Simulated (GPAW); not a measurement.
**Optical spectrum of Ba3TiO (model structure), level by level**

Settings are changed, step by step, from a base run on Ba3TiO (model structure). The structure is a model built here, which may or may not match a known phase. It was built so: All Sn replaced by Ti and Sr replaced by Ba in the Pm-3m structure of Sr3SnO. The cell given below was relaxed beforehand with the unnamed code.

Calculated with GPAW 26.7.0; DFT, PBE, plane-wave PAW (GPAW data sets), scalar-relativistic, RPA, optical limit.

Most raw output is cut from this account.

## Step 1: Set-up

It takes space group Pm-3m (No. 221, cubic). Conventional cell: a = 5.474 Å, b = 5.474 Å, c = 5.474 Å, α = 90.00°, β = 90.00°, γ = 90.00°. Ba has 2 O at 2.74 Å nearest. Nearest to Ti lie 12 Ba at 3.87 Å. Nearest to O lie 6 Ba at 2.74 Å. All Sn replaced by Ti and Sr replaced by Ba in the Pm-3m structure of Sr3SnO. Farther neighbours and most contacts between anions are not listed.

## Step 2: Ground state

First the ground state: is it a metal or has it a gap?

This step: DFT, PBE, plane-wave PAW (GPAW data sets), scalar-relativistic, ground state (GPAW 26.7.0).

Input file gs.py:

```python
from ase import Atoms
from ase.dft.bandgap import bandgap
from gpaw import GPAW, PW, FermiDirac

atoms = Atoms(['Ba', 'Ba', 'Ba', 'Ti', 'O'],
              cell=[[5.47418198, 0.00000000, 0.00000000],
                    [0.00000000, 5.47418198, 0.00000000],
                    [0.00000000, 0.00000000, 5.47418198]],
              scaled_positions=[[0.50000000, 0.50000000, 1.00000000],
                                [0.50000000, 0.00000000, 0.50000000],
                                [1.00000000, 0.50000000, 0.50000000],
                                [0.00000000, 1.00000000, 0.00000000],
                                [0.50000000, 0.50000000, 0.50000000]],
              pbc=[True, True, True])
atoms.calc = GPAW(mode=PW(500), xc='PBE', kpts={'size': (4, 4, 4), 'gamma': True},
                  occupations=FermiDirac(0.05), maxiter=150, txt='gs.txt')
print('energy (eV)', atoms.get_potential_energy())
print('Fermi level (eV)', atoms.calc.get_fermi_level())
print('valence electrons', atoms.calc.get_number_of_electrons())
print('gap (eV)', bandgap(atoms.calc, output=None)[0])
print('direct gap (eV)', bandgap(atoms.calc, direct=True, output=None)[0])
atoms.calc.write('gs.gpw')
```

Started as:

```bash
> OMP_NUM_THREADS=1 python gs.py
```

The job ended after 76 s (1 thread of Arm Neoverse N1, shared host; peak memory 0.21 GiB).

This run has no spin polarisation, although Ti can carry a moment.

Read-outs, printed or worked out from the files:

```
energy       : -19.35 eV
Fermi energy : 7.120 eV
electrons    : 48
```

There are states at the Fermi level within the smearing, so the occupations stay smeared and the carriers get a Drude term.

## Step 3: Bands for the response

The response needs many more empty bands than the density does.

This step: DFT, PBE, plane-wave PAW (GPAW data sets), scalar-relativistic, bands at fixed density (GPAW 26.7.0).

Input file nscf.py:

```python
from ase.dft.bandgap import bandgap
from gpaw import GPAW, FermiDirac

calc = GPAW('gs.gpw').fixed_density(kpts={'size': (6, 6, 6), 'gamma': True}, nbands=54, convergence={'bands': 48},
                                    occupations=FermiDirac(0.05), txt='nscf.txt')
print('gap (eV)', bandgap(calc, output=None)[0])
print('direct gap (eV)', bandgap(calc, direct=True, output=None)[0])
calc.write('full.gpw', mode='all')
```

Started as:

```bash
> OMP_NUM_THREADS=1 python nscf.py
```

Wall time 2.8 min (1 thread); peak memory 0.29 GiB.

## Step 4: Dielectric function, RPA

Local fields let the induced charge screen the field inside the cell, which as a rule lowers ε, most along directions where the density is uneven.

This step: DFT, PBE, plane-wave PAW (GPAW data sets), scalar-relativistic, RPA, optical limit (GPAW 26.7.0).

Input file df.py:

```python
from gpaw.response.df import DielectricFunction

df = DielectricFunction('full.gpw', frequencies={'type': 'nonlinear', 'domega0': 0.03, 'omega2': 8},
                        ecut=50,
                        eta=0.15,
                        nbands=48,
                        rate=0.05,
                        txt='df.txt')
for direction in ['x']:
    df.get_dielectric_function(xc='RPA', direction=direction, filename=f'df_{direction}.csv')
```

Started as:

```bash
> OMP_NUM_THREADS=1 python df.py
```

Elapsed: 49 s, on 1 thread; peak memory 0.66 GiB.

Sum at mesh points, not converged in k. Table of Im ε, E ∥ x by photon energy; read off at these points:

```csv
photon energy (eV),"Im ε, E ∥ x"
0.50,58.0
0.75,36.2
1.00,27.2
1.25,24.8
1.50,17.2
1.75,10.7
2.00,7.51
2.25,6.62
2.50,6.68
2.75,4.92
3.00,3.90
3.25,3.38
3.50,3.51
3.75,2.97
4.00,2.85
4.25,2.48
4.50,2.34
4.75,2.55
5.00,2.83
5.25,2.62
5.50,2.42
5.75,2.47
6.00,2.19
6.25,2.07
6.50,2.30
6.75,2.08
7.00,1.65
7.25,2.04
7.50,1.90
7.75,1.50
8.00,1.83
8.25,1.57
8.50,1.29
8.75,0.929
9.00,0.841
9.25,0.867
9.50,0.801
9.75,0.716
10.00,0.624
```

## Step 5: ALDA kernel

ALDA on top of RPA lets exchange and correlation respond too.

This step: DFT, PBE, plane-wave PAW (GPAW data sets), scalar-relativistic, linear-response TDDFT with the ALDA kernel, optical limit (GPAW 26.7.0).

df.py: that of step 4 with these lines changed.

```diff
@@ -9,2 +9,2 @@
 for direction in ['x']:
-    df.get_dielectric_function(xc='RPA', direction=direction, filename=f'df_{direction}.csv')
+    df.get_dielectric_function(xc='ALDA', direction=direction, filename=f'df_{direction}.csv')
```

Started as:

```bash
> OMP_NUM_THREADS=1 python df.py
```

The job ended after 66 s (1 thread; peak memory 1.7 GiB).

The runs together. The Im ε by photon energy; read off at these points:

```csv
photon energy (eV),base run,ALDA kernel
0.50,58.0,59.2
0.75,36.2,36.9
1.00,27.2,27.6
1.25,24.8,25.0
1.50,17.2,16.6
1.75,10.7,10.3
2.00,7.51,7.45
2.25,6.62,6.73
2.50,6.68,6.80
2.75,4.92,5.05
3.00,3.90,3.98
3.25,3.38,3.49
3.50,3.51,3.67
3.75,2.97,3.03
4.00,2.85,2.97
4.25,2.48,2.55
4.50,2.34,2.46
4.75,2.55,2.70
5.00,2.83,2.97
5.25,2.62,2.67
5.50,2.42,2.43
5.75,2.47,2.43
6.00,2.19,2.17
6.25,2.07,2.11
6.50,2.30,2.35
6.75,2.08,2.08
7.00,1.65,1.66
7.25,2.04,2.04
7.50,1.90,1.86
7.75,1.50,1.49
8.00,1.83,1.83
8.25,1.57,1.55
8.50,1.29,1.27
8.75,0.929,0.917
9.00,0.841,0.836
9.25,0.867,0.864
9.50,0.801,0.807
9.75,0.716,0.686
10.00,0.624,0.570
```

## Step 6: Local-field cutoff, 130 eV

Local fields come from the short-wavelength part of the response; the cutoff sets how many plane waves describe it.

This step: DFT, PBE, plane-wave PAW (GPAW data sets), scalar-relativistic, RPA, optical limit (GPAW 26.7.0).

Input file df.py:

```python
from gpaw.response.df import DielectricFunction

df = DielectricFunction('full.gpw', frequencies={'type': 'nonlinear', 'domega0': 0.03, 'omega2': 8},
                        ecut=130,
                        eta=0.15,
                        nbands=48,
                        rate=0.05,
                        txt='df.txt')
for direction in ['x']:
    df.get_dielectric_function(xc='RPA', direction=direction, filename=f'df_{direction}.csv')
```

Started as:

```bash
> OMP_NUM_THREADS=1 python df.py
```

Elapsed: 3.7 min, on 1 thread; peak memory 6.3 GiB.

The runs together. Im ε against photon energy; read off at these points:

```csv
photon energy (eV),base run,"local-field cutoff, 130 eV"
0.50,58.0,57.3
0.75,36.2,35.2
1.00,27.2,26.3
1.25,24.8,24.2
1.50,17.2,17.5
1.75,10.7,11.0
2.00,7.51,7.64
2.25,6.62,6.67
2.50,6.68,6.71
2.75,4.92,4.92
3.00,3.90,3.89
3.25,3.38,3.37
3.50,3.51,3.51
3.75,2.97,2.97
4.00,2.85,2.84
4.25,2.48,2.48
4.50,2.34,2.32
4.75,2.55,2.51
5.00,2.83,2.79
5.25,2.62,2.58
5.50,2.42,2.37
5.75,2.47,2.39
6.00,2.19,2.08
6.25,2.07,1.91
6.50,2.30,2.10
6.75,2.08,1.98
7.00,1.65,1.58
7.25,2.04,1.98
7.50,1.90,1.98
7.75,1.50,1.58
8.00,1.83,1.86
8.25,1.57,1.69
8.50,1.29,1.39
8.75,0.929,1.00
9.00,0.841,0.872
9.25,0.867,0.898
9.50,0.801,0.823
9.75,0.716,0.732
10.00,0.624,0.637
```

## Step 7: Tetrahedron sum

Tetrahedron integration interpolates energies linearly between mesh points.

df.py: that of step 6 with these lines changed.

```diff
@@ -3,5 +3,6 @@
 df = DielectricFunction('full.gpw', frequencies={'type': 'nonlinear', 'domega0': 0.03, 'omega2': 8},
-                        ecut=130,
+                        ecut=50,
                         eta=0.15,
                         nbands=48,
+                        integrationmode='tetrahedron integration',
                         rate=0.05,
```

Started as:

```bash
> OMP_NUM_THREADS=1 python df.py
```

The job ended after 55 s (1 thread; peak memory 0.67 GiB).

The tetrahedron sum gives smoother curves; where it departs from the point sum, at least one of the two isn't converged on this mesh.

The runs together. Im ε against photon energy; read off at these points:

```csv
photon energy (eV),base run,tetrahedron sum
0.50,58.0,70.2
0.75,36.2,40.8
1.00,27.2,30.6
1.25,24.8,25.6
1.50,17.2,19.6
1.75,10.7,12.6
2.00,7.51,7.86
2.25,6.62,6.75
2.50,6.68,6.94
2.75,4.92,5.08
3.00,3.90,4.43
3.25,3.38,3.73
3.50,3.51,3.33
3.75,2.97,2.91
4.00,2.85,2.60
4.25,2.48,2.66
4.50,2.34,2.60
4.75,2.55,2.78
5.00,2.83,3.01
5.25,2.62,2.77
5.50,2.42,2.43
5.75,2.47,2.28
6.00,2.19,2.13
6.25,2.07,2.19
6.50,2.30,2.26
6.75,2.08,1.88
7.00,1.65,1.73
7.25,2.04,1.78
7.50,1.90,1.91
7.75,1.50,1.85
8.00,1.83,1.73
8.25,1.57,1.66
8.50,1.29,1.37
8.75,0.929,1.08
9.00,0.841,1.00
9.25,0.867,0.883
9.50,0.801,0.752
9.75,0.716,0.696
10.00,0.624,0.618
```

## Step 8: Coarser mesh, 4×4×4

The spectrum is a sum over the zone, so the mesh is the first thing to converge.

This step: DFT, PBE, plane-wave PAW (GPAW data sets), scalar-relativistic, bands at fixed density (GPAW 26.7.0).

nscf.py: that of step 3 with these lines changed.

```diff
@@ -3,3 +3,3 @@
 
-calc = GPAW('gs.gpw').fixed_density(kpts={'size': (6, 6, 6), 'gamma': True}, nbands=54, convergence={'bands': 48},
+calc = GPAW('gs.gpw').fixed_density(kpts={'size': (4, 4, 4), 'gamma': True}, nbands=54, convergence={'bands': 48},
                                     occupations=FermiDirac(0.05), txt='nscf.txt')
```

Started as:

```bash
> OMP_NUM_THREADS=1 python nscf.py
```

Run time: 87 s. Hardware: 1 thread; peak memory 0.25 GiB.

## Step 9: Dielectric function on the coarser mesh, 4×4×4

This step: DFT, PBE, plane-wave PAW (GPAW data sets), scalar-relativistic, RPA, optical limit (GPAW 26.7.0).

df.py: that of step 7 with these lines changed.

```diff
@@ -6,3 +6,2 @@
                         nbands=48,
-                        integrationmode='tetrahedron integration',
                         rate=0.05,
```

Started as:

```bash
> OMP_NUM_THREADS=1 python df.py
```

It took 29 s on 1 thread; peak memory 0.65 GiB.

The sum runs over mesh points 0.29 Å⁻¹ apart with no interpolation, so peaks are partly noise of the mesh, and the Drude plasma energy, a sum over the Fermi surface, isn't converged.

The runs together. The Im ε by photon energy; read off at these points:

```csv
photon energy (eV),base run,"dielectric function on the coarser mesh, 4×4×4"
0.50,58.0,51.4
0.75,36.2,34.8
1.00,27.2,25.6
1.25,24.8,22.5
1.50,17.2,16.3
1.75,10.7,11.2
2.00,7.51,8.40
2.25,6.62,5.91
2.50,6.68,6.04
2.75,4.92,4.57
3.00,3.90,3.69
3.25,3.38,3.74
3.50,3.51,3.64
3.75,2.97,3.08
4.00,2.85,3.00
4.25,2.48,2.44
4.50,2.34,2.18
4.75,2.55,2.37
5.00,2.83,2.53
5.25,2.62,2.43
5.50,2.42,2.80
5.75,2.47,2.39
6.00,2.19,2.29
6.25,2.07,2.03
6.50,2.30,2.69
6.75,2.08,2.15
7.00,1.65,2.00
7.25,2.04,2.01
7.50,1.90,1.70
7.75,1.50,1.42
8.00,1.83,1.21
8.25,1.57,1.45
8.50,1.29,1.15
8.75,0.929,0.873
9.00,0.841,1.14
9.25,0.867,0.958
9.50,0.801,0.792
9.75,0.716,0.810
10.00,0.624,0.732
```

## Step 10: What came out

In words: The carriers' damping of 0.05 eV is typed, not computed; it shapes the response at the lowest energies. The run has no spin polarisation; magnetic order or correlation, untested here, could change the spectrum. Spin-orbit coupling is left out although heavy atoms are present. The curves end at 10 eV, about where the summed bands run out. In this version of GPAW the matrix elements of the optical limit are incomplete, which can lower ε − 1 by up to a tenth where first-row anions or d states rule, and shift it by more in d metals. GPAW's carrier term has the form −ωp²/(ω + i·rate)², which damps like twice the rate and fails at low energy, so the curves leave the lowest energies out. In the base run the sum runs over mesh points 0.19 Å⁻¹ apart with no interpolation, so peaks are partly noise of the mesh, and the Drude plasma energy, a sum over the Fermi surface, isn't converged.

[Machine, clock and banner lines and Python warnings are left out of the logs.]

[Logs are printed without paths, hosts, clocks, repeated set-up lines and the standing remarks that a program may print on its own settings, such as how far it seeks lower states.]

[Hosts, paths, dates, database ids (printed as entryN), source tags and the programs' standing remarks are cut or masked in the printed files.]
